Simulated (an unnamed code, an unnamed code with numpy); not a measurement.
# AgCl: photoexcited carriers and the lattice, part 2 of 2

Aim: how do the phonons, stress and gap of AgCl respond when electrons are lifted over the gap?

unnamed code; DFT PBEsol, scalar-relativistic, plane waves, PAW.

So far, gap on the ground-state mesh (eV): step 2 (run at the given cell) 0.624.

The database entry behind the starting cell lists a pressure of 8.6 GPa, so it need not match the best structure at ambient conditions.

**4. Phonons, excited electrons 0 e/cell**

The force constants come from forces on displaced atoms.

Contents of input.yaml:

```yaml
crystal:
  lattice:
    - [3.53, 0.0, 0.0]
    - [0.0, 4.011, 0.0]
    - [-0.972551, 0.0, 5.152009]
  atoms:
    - { symbol: Ag, position: [0.1393215045, 0.25, 0.2001595323] }
    - { symbol: Ag, position: [0.8606784955, 0.75, 0.7998404677] }
    - { symbol: Cl, position: [0.3267147792, 0.25, 0.7261836195] }
    - { symbol: Cl, position: [0.6732852208, 0.75, 0.2738163805] }
kpoints:
  mp_grid: { grid: [10, 8, 8] }
hamiltonian:
  xc: pbesol
scf:
  occupations: { method: fermi_dirac, width: 0.05 }
  n_extra_bands: 10
output:
  eigenvalues: true
phonons:
  method: fd
  supercell: [1, 1, 1]
```

Launch:

```console
> dft run input.yaml --threads 4 --pin off --max-ram 8192MiB --backend cpu --events-out ev --progress --plain --runs-dir out
```

Numbers of over 12 decimals in the logs are rounded to 6 here.

Output:

```text
[...]
Crystal: 4 atoms, lattice volume = 72.946 Å³
Basis set: ecut = 420 eV, 1421 PW (Γ), exchange–correlation on 48×54×72 points (8 copies of the dense FFT grid, shifted against one another)
Bands: 36, of which v1, the nominal top of the filled ones, is band 26 counted from 1 (25 counted from 0)
Symmetry: 4 space group operations
k-points: 210 of 640
[...]
SCF iter   1: F=—  HF=-17167.526389 eV  |F-HF|=—  |Δ(HF+E_count)|=         —  Δρ=8.51e-3  dr2=5.34e-2  ethr=1.77e-3  ⟨swp⟩=6.0  Hψ=30636  notcnv=0  defer=61
[...]
SCF iter   9: F=-17167.509963 eV  HF=-17167.509963 eV  |F-HF|=0.00e0  |Δ(HF+E_count)|=  6.55e-11  Δρ=8.29e-8  dr2=4.42e-12  ethr=1.00e-12  ⟨swp⟩=8.6  Hψ=30813  notcnv=0
SCF 1 converged in 9 iterations: F = -17167.509963 eV  dr2 = 4.42e-12
[...]
Symmetry: 2 space group operations
k-points: 210 of 640 (time reversal used)
[...]
SCF iter   7: F=-17167.509958 eV  HF=-17167.509958 eV  |F-HF|=3.64e-12  |Δ(HF+E_count)|=  3.27e-11  Δρ=7.81e-8  dr2=4.44e-12  ethr=1.00e-12  ⟨swp⟩=4.0  Hψ=29784  notcnv=0
SCF 2 converged in 7 iterations: F = -17167.509958 eV  dr2 = 4.44e-12
[...]
SCF iter   4: F=-17167.509958 eV  HF=-17167.509958 eV  |F-HF|=1.09e-11  |Δ(HF+E_count)|=  1.09e-11  Δρ=1.46e-7  dr2=5.79e-12  ethr=1.00e-12  ⟨swp⟩=5.0  Hψ=26891  notcnv=0
SCF 3 converged in 4 iterations: F = -17167.509958 eV  dr2 = 5.79e-12
[...]
Symmetry: 1 space group operations
k-points: 324 of 640 (time reversal used)
[...]
SCF iter   8: F=-17167.509954 eV  HF=-17167.509954 eV  |F-HF|=0.00e0  |Δ(HF+E_count)|=    0.00e0  Δρ=4.92e-8  dr2=1.44e-12  ethr=1.00e-12  ⟨swp⟩=5.0  Hψ=41790  notcnv=0
SCF 4 converged in 8 iterations: F = -17167.509954 eV  dr2 = 1.44e-12
[...]
SCF iter   4: F=-17167.509955 eV  HF=-17167.509955 eV  |F-HF|=3.64e-12  |Δ(HF+E_count)|=  3.64e-12  Δρ=1.52e-7  dr2=6.21e-12  ethr=1.00e-12  ⟨swp⟩=5.0  Hψ=42011  notcnv=0
SCF 5 converged in 4 iterations: F = -17167.509955 eV  dr2 = 6.21e-12
[...]
SCF iter   7: F=-17167.509956 eV  HF=-17167.509956 eV  |F-HF|=0.00e0  |Δ(HF+E_count)|=  3.64e-12  Δρ=2.52e-8  dr2=6.15e-13  ethr=1.00e-12  ⟨swp⟩=5.0  Hψ=26294  notcnv=0
SCF 6 converged in 7 iterations: F = -17167.509956 eV  dr2 = 6.15e-13
[...]
SCF iter   4: F=-17167.509956 eV  HF=-17167.509956 eV  |F-HF|=3.64e-12  |Δ(HF+E_count)|=  1.82e-11  Δρ=7.42e-8  dr2=2.18e-12  ethr=1.00e-12  ⟨swp⟩=5.0  Hψ=26440  notcnv=0
SCF 7 converged in 4 iterations: F = -17167.509956 eV  dr2 = 2.18e-12
[...]
SCF iter   7: F=-17167.509950 eV  HF=-17167.509950 eV  |F-HF|=3.64e-12  |Δ(HF+E_count)|=  1.09e-11  Δρ=4.53e-8  dr2=1.55e-12  ethr=1.00e-12  ⟨swp⟩=5.0  Hψ=40848  notcnv=0
SCF 8 converged in 7 iterations: F = -17167.509950 eV  dr2 = 1.55e-12
[...]
SCF iter   4: F=-17167.509954 eV  HF=-17167.509954 eV  |F-HF|=7.28e-12  |Δ(HF+E_count)|=  1.09e-11  Δρ=8.65e-8  dr2=2.35e-12  ethr=1.00e-12  ⟨swp⟩=5.0  Hψ=40415  notcnv=0
SCF 9 converged in 4 iterations: F = -17167.509954 eV  dr2 = 2.35e-12
SCF converged after 9 iterations
Free energy (F): -17167.509963 eV
[...]
Internal energy: -17167.509951 eV  (E = F + TS)
E sigma→0 (E₀):  -17167.509957 eV
Entropy (-TS):   -0.000012 eV (-0.003 meV/atom)
Fermi energy:    10.895014 eV
[...]
--- Forces (eV/Å), atoms counted from 1 ---
  atom   1  Ag     0.00005582     0.00000000    -0.00004253
  atom   2  Ag    -0.00005582    -0.00000000     0.00004253
  atom   3  Cl     0.00001877    -0.00000000    -0.00096315
  atom   4  Cl    -0.00001877     0.00000000     0.00096315
  max |Σ_I F_I| component: 1.08e-19 eV/Å
--- Band table (eV; the first three rows and the last of 210) ---
  k-point 0: bands = [... 22 lower, 8.5220, 8.7818, 8.8705, 8.8810, 11.1607, 13.2167, 18.3084, 19.3398, ... 6 higher]
  k-point 1: bands = [... 22 lower, 8.5194, 8.8011, 8.9165, 9.0371, 11.4722, 13.3614, 18.3087, 19.1523, ... 6 higher]
  k-point 2: bands = [... 22 lower, 8.4398, 8.7253, 9.0239, 9.1839, 12.2734, 13.7521, 18.1784, 18.7066, ... 6 higher]
  k-point 209: bands = [... 22 lower, 8.5759, 8.5759, 9.1830, 9.1830, 14.2617, 14.2617, 18.2129, 18.2129, ... 6 higher]
--- Phonons: 8 displaced members + reference (amplitude 0.0025 Å, Σ member SCF iterations 45) ---
  symmetry images taken by strict's conditions (phonons.symmetry_images: auto; settled by no image being taken that strict refuses)
  ASR residual: 6.186e-4 → 0.000e0 eV/Å²; symmetrization residual: 4.975e-5 eV/Å²
  largest component of a force at the reference: 9.6e-4 eV/Å
  ASR residual per site (eV/Å²): 6.19e-4 6.19e-4 3.97e-5 3.97e-5
  Γ frequencies (cm⁻¹): 0.00 0.00 0.00 45.62 63.66 75.60 102.71 144.70 151.27 154.05 206.68 226.04
  density of states and harmonic sums: on the 18×15×12 q-mesh, interpolated from the force constants of a 1×1×1 supercell (no non-analytic term)
  largest difference from the sums on the solved wave vectors: F 5.91e-1 eV, S 8.05e-4 and C_V 2.14e-4 eV/K
  zero-point energy: 0.079615 eV/cell   skipped modes (ω ≤ 0): 538, of them read as no rigid motion or as one in doubt: 535 (5.157e-1 modes/cell left out, lowest -51.44 cm⁻¹)   left out of the sums: 4.31e-2 of the cell's modes: C_V's classical limit lies that fraction below 3 k_B per atom; for a crystal, a wire or a layer, F and S can be off by more, and a phonons.interpolated_qmesh denser along its periods is the remedy for the sampling
```

Elapsed: 70 s, on 4 threads of Arm Neoverse V2, shared host; peak memory 1 GiB.

Numbers from this step:

* point group: 2/m

**5. Self-consistent run, excited carriers**

input.yaml: that of step 4 with these lines changed.

```diff
@@ -15,8 +15,8 @@
 scf:
-  occupations: { method: fermi_dirac, width: 0.05 }
+  occupations: { method: fermi_dirac, width: 0.05, conduction_electrons: 0.04 }
   n_extra_bands: 10
 output:
+  forces: true
+  stress: true
   eigenvalues: true
-phonons:
-  method: fd
-  supercell: [1, 1, 1]
+  populations: true
```

Output:

```text
[...]
Crystal: 4 atoms, lattice volume = 72.946 Å³
Basis set: ecut = 420 eV, 1421 PW (Γ), exchange–correlation on 48×54×72 points (8 copies of the dense FFT grid, shifted against one another)
Bands: 37, of which v1, the nominal top of the filled ones, is band 26 counted from 1 (25 counted from 0)
Symmetry: 4 space group operations
[...]
k-points: 210 of 640
[...]
k-point 2: bands = [... 22 lower, 8.4287, 8.7143, 9.0078, 9.1722, 12.2685, 13.7460, 18.1716, 18.7018, ... 7 higher]
  k-point 209: bands = [... 22 lower, 8.5587, 8.5587, 9.1703, 9.1703, 14.2549, 14.2549, 18.2085, 18.2085, ... 7 higher]
--- Löwdin populations: 4 sites ---
  site symbol       q [e]
     0     Ag     18.4409
     1     Ag     18.4409
     2     Cl      7.4446
     3     Cl      7.4446
  spilling = 0.004401 (of n_electrons = 52.000000)
[key lines of the parts left out:]
SCF converged after 9 iterations
Free energy (F): -17167.464451 eV
Fermi energy:    11.188928 (holes 10.449050, electrons 11.928806) eV
P = ⅓ Tr σ = 4.3112 GPa (43.112 kbar)
```

Wall time 6.5 s (4 threads); peak memory 0.59 GiB; 25 s of CPU time.

**6. Phonons, excited electrons 0.04 e/cell**

input.yaml: that of step 5 with these lines changed.

```diff
@@ -18,5 +18,5 @@
 output:
-  forces: true
-  stress: true
   eigenvalues: true
-  populations: true
+phonons:
+  method: fd
+  supercell: [1, 1, 1]
```

Output:

```text
[...]
Crystal: 4 atoms, lattice volume = 72.946 Å³
Basis set: ecut = 420 eV, 1421 PW (Γ), exchange–correlation on 48×54×72 points (8 copies of the dense FFT grid, shifted against one another)
Bands: 37, of which v1, the nominal top of the filled ones, is band 26 counted from 1 (25 counted from 0)
Symmetry: 4 space group operations
k-points: 210 of 640
[...]
k-point 2: bands = [... 22 lower, 8.4287, 8.7143, 9.0078, 9.1722, 12.2685, 13.7460, 18.1716, 18.7018, ... 7 higher]
  k-point 209: bands = [... 22 lower, 8.5587, 8.5587, 9.1703, 9.1703, 14.2549, 14.2549, 18.2084, 18.2084, ... 7 higher]
[...]
ASR residual: 3.948e-4 → 0.000e0 eV/Å²; symmetrization residual: 1.385e-4 eV/Å²
  largest component of a force at the reference: 2.3e-2 eV/Å
  ASR residual per site (eV/Å²): 3.95e-4 3.95e-4 5.78e-5 5.78e-5
[...]
[key lines of the parts left out:]
SCF converged after 11 iterations
Free energy (F): -17167.464451 eV
Fermi energy:    11.188917 (holes 10.449042, electrons 11.928792) eV
```

Wall time 77 s (4 threads); peak memory 0.94 GiB; 5.1 min of CPU time.

**7. Self-consistent run, excited carriers**

input.yaml, the sections that differ from step 6:

```yaml
scf:
  occupations: { method: fermi_dirac, width: 0.05, conduction_electrons: 0.16 }
  n_extra_bands: 10
output:
  forces: true
  stress: true
  eigenvalues: true
  populations: true
# crystal, kpoints, hamiltonian: as in step 6
# phonons: removed
```

Output:

```text
[...]
Crystal: 4 atoms, lattice volume = 72.946 Å³
Basis set: ecut = 420 eV, 1421 PW (Γ), exchange–correlation on 48×54×72 points (8 copies of the dense FFT grid, shifted against one another)
Bands: 37, of which v1, the nominal top of the filled ones, is band 26 counted from 1 (25 counted from 0)
Symmetry: 4 space group operations
[...]
k-points: 210 of 640
[...]
k-point 2: bands = [... 22 lower, 8.3966, 8.6833, 8.9635, 9.1374, 12.2562, 13.7292, 18.1540, 18.6886, ... 7 higher]
  k-point 209: bands = [... 22 lower, 8.5099, 8.5099, 9.1345, 9.1345, 14.2368, 14.2368, 18.1958, 18.1958, ... 7 higher]
--- Löwdin populations: 4 sites ---
  site symbol       q [e]
     0     Ag     18.4503
     1     Ag     18.4503
     2     Cl      7.4357
     3     Cl      7.4357
  spilling = 0.004386 (of n_electrons = 52.000000)
[key lines of the parts left out:]
SCF converged after 9 iterations
Free energy (F): -17167.215869 eV
Fermi energy:    11.556280 (holes 10.287040, electrons 12.825521) eV
P = ⅓ Tr σ = 4.8190 GPa (48.190 kbar)
```

Wall time 6.5 s (4 threads); peak memory 0.61 GiB.

**8. Phonons, excited electrons 0.16 e/cell**

input.yaml: that of step 7 with these lines changed.

```diff
@@ -18,5 +18,5 @@
 output:
-  forces: true
-  stress: true
   eigenvalues: true
-  populations: true
+phonons:
+  method: fd
+  supercell: [1, 1, 1]
```

Output:

```text
[...]
Crystal: 4 atoms, lattice volume = 72.946 Å³
Basis set: ecut = 420 eV, 1421 PW (Γ), exchange–correlation on 48×54×72 points (8 copies of the dense FFT grid, shifted against one another)
Bands: 37, of which v1, the nominal top of the filled ones, is band 26 counted from 1 (25 counted from 0)
Symmetry: 4 space group operations
k-points: 210 of 640
[...]
k-point 2: bands = [... 22 lower, 8.3965, 8.6833, 8.9635, 9.1374, 12.2562, 13.7292, 18.1539, 18.6886, ... 7 higher]
  k-point 209: bands = [... 22 lower, 8.5100, 8.5100, 9.1344, 9.1344, 14.2368, 14.2368, 18.1958, 18.1958, ... 7 higher]
[...]
ASR residual: 3.290e-4 → 0.000e0 eV/Å²; symmetrization residual: 9.705e-5 eV/Å²
  largest component of a force at the reference: 7.4e-2 eV/Å
  ASR residual per site (eV/Å²): 3.29e-4 3.29e-4 1.17e-4 1.17e-4
[...]
[key lines of the parts left out:]
SCF converged after 12 iterations
Free energy (F): -17167.215869 eV
Fermi energy:    11.556263 (holes 10.287025, electrons 12.825502) eV
```

The job ended after 77 s (4 threads; peak memory 0.95 GiB; 5.1 min of CPU time).

**9. Self-consistent run, excited carriers**

input.yaml, the sections that differ from step 8:

```yaml
scf:
  occupations: { method: fermi_dirac, width: 0.05, conduction_electrons: 0.4 }
  n_extra_bands: 10
output:
  forces: true
  stress: true
  eigenvalues: true
  populations: true
# crystal, kpoints, hamiltonian: as in step 8
# phonons: removed
```

Output:

```text
[...]
Crystal: 4 atoms, lattice volume = 72.946 Å³
Basis set: ecut = 420 eV, 1421 PW (Γ), exchange–correlation on 48×54×72 points (8 copies of the dense FFT grid, shifted against one another)
Bands: 37, of which v1, the nominal top of the filled ones, is band 26 counted from 1 (25 counted from 0)
Symmetry: 4 space group operations
[...]
k-points: 210 of 640
[...]
k-point 2: bands = [... 22 lower, 8.3349, 8.6236, 8.8875, 9.0703, 12.2308, 13.6994, 18.1231, 18.6619, ... 7 higher]
  k-point 209: bands = [... 22 lower, 8.4268, 8.4268, 9.0673, 9.0673, 14.2037, 14.2037, 18.1713, 18.1713, ... 7 higher]
--- Löwdin populations: 4 sites ---
  site symbol       q [e]
     0     Ag     18.4754
     1     Ag     18.4754
     2     Cl      7.4089
     3     Cl      7.4089
  spilling = 0.004450 (of n_electrons = 52.000000)
[key lines of the parts left out:]
SCF converged after 9 iterations
Free energy (F): -17166.509159 eV
Fermi energy:    11.719632 (holes 10.107401, electrons 13.331863) eV
P = ⅓ Tr σ = 5.7604 GPa (57.604 kbar)
```

Elapsed: 6.6 s, on 4 threads; peak memory 0.61 GiB; 26 s of CPU time.

Forces of up to 0.15 eV/Å remain, so this geometry is not at rest at this level.

**10. Phonons, excited electrons 0.4 e/cell**

input.yaml: that of step 9 with these lines changed.

```diff
@@ -18,5 +18,5 @@
 output:
-  forces: true
-  stress: true
   eigenvalues: true
-  populations: true
+phonons:
+  method: fd
+  supercell: [1, 1, 1]
```

Output:

```text
[...]
Crystal: 4 atoms, lattice volume = 72.946 Å³
Basis set: ecut = 420 eV, 1421 PW (Γ), exchange–correlation on 48×54×72 points (8 copies of the dense FFT grid, shifted against one another)
Bands: 37, of which v1, the nominal top of the filled ones, is band 26 counted from 1 (25 counted from 0)
Symmetry: 4 space group operations
k-points: 210 of 640
[...]
k-point 2: bands = [... 22 lower, 8.3349, 8.6236, 8.8875, 9.0703, 12.2308, 13.6994, 18.1231, 18.6619, ... 7 higher]
  k-point 209: bands = [... 22 lower, 8.4268, 8.4268, 9.0673, 9.0673, 14.2037, 14.2037, 18.1712, 18.1712, ... 7 higher]
[...]
ASR residual: 3.702e-4 → 0.000e0 eV/Å²; symmetrization residual: 1.078e-4 eV/Å²
  largest component of a force at the reference: 1.5e-1 eV/Å
  ASR residual per site (eV/Å²): 3.70e-4 3.70e-4 5.53e-5 5.53e-5
[...]
[key lines of the parts left out:]
SCF converged after 12 iterations
Free energy (F): -17166.509159 eV
Fermi energy:    11.719619 (holes 10.107387, electrons 13.331851) eV
```

Wall time 79 s (4 threads); peak memory 0.93 GiB.

**11. The series**

This step: DFT PBEsol, scalar-relativistic, plane waves, PAW (unnamed code with numpy post-processing).

At the cell of the ground state; adiabatic phonons, no LO-TO term. Series, by row:

```
x electrons a cell held in the conduction bands (e/cell)  carriers (cm^-3)  pressure change (GPa)  gap between the band sets (eV)  Fermi level - valence top (eV)  largest force component (eV/Å)  highest Γ mode (cm⁻¹)  lowest optical Γ mode (cm⁻¹)  lowest mode off Γ (cm⁻¹)
                                                       0                 0                 -0.001                          0.6241                               -                           0.001                    226                          45.6                         -
                                                    0.04           5.48e20                   0.11                          0.6388                               -                          0.0229                  225.2                          43.6                         -
                                                    0.16           2.19e21                  0.617                          0.6743                               -                          0.0735                  219.9                          37.5                         -
                                                     0.4           5.48e21                  1.559                           0.733                               -                          0.1513                  194.9                          21.7                         -
```

The frequency by x electrons a cell held in the conduction bands:

```
x electrons a cell held in the conduction bands (e/cell)  highest Γ mode (cm⁻¹)  lowest optical Γ mode (cm⁻¹)
                                                   0.000                    226                          45.6
                                                   0.040                    225                          43.6
                                                   0.160                    220                          37.5
                                                   0.400                    195                          21.7
```

**12. What came out**

| Quantity | Value |
| --- | --- |
| x electrons a cell held in the conduction bands (e/cell), first and last | 0 and 0.4 |
| carriers (cm^-3), first and last | 0 and 5.48e21 |
| pressure change (GPa), first and last | -0.001 and 1.559 |
| gap between the band sets (eV), first and last | 0.6241 and 0.733 |
| largest force component (eV/Å), first and last | 0.001 and 0.1513 |
| highest Γ mode (cm⁻¹), first and last | 226 and 194.9 |
| lowest optical Γ mode (cm⁻¹), first and last | 45.6 and 21.7 |

**Reading.** With 0.4 excited electrons a cell the highest zone-centre frequency falls by 13.8 %. The highest zone-centre frequency goes from 226 to 195 cm⁻¹ at the last point. At the last point the carriers raise the mean pressure on the clamped cell by 1.6 GPa. Frequencies are ranked by size, not followed by pattern, so where modes cross a single mode can soften far more than these figures show. In the members of the series only the zone centre was solved for the phonons. The ions stay at their ground-state places. The gap column is the Kohn–Sham value and leaves out the change in screened exchange among the carriers. Electrons and holes keep separate Fermi levels, as after a light pulse and before recombination. Spin–orbit coupling is left out, which can shift and split bands of the heavier elements.

[Launcher and loader lines and one remark on files are left out of these logs.]

[Logs are printed without paths, hosts, clocks, repeated set-up lines and the standing remarks that a program may print on its own settings, such as how far it seeks lower states.]

[Hosts, paths, dates, database ids (printed as entryN), source tags and the programs' standing remarks are cut or masked in the printed files.]
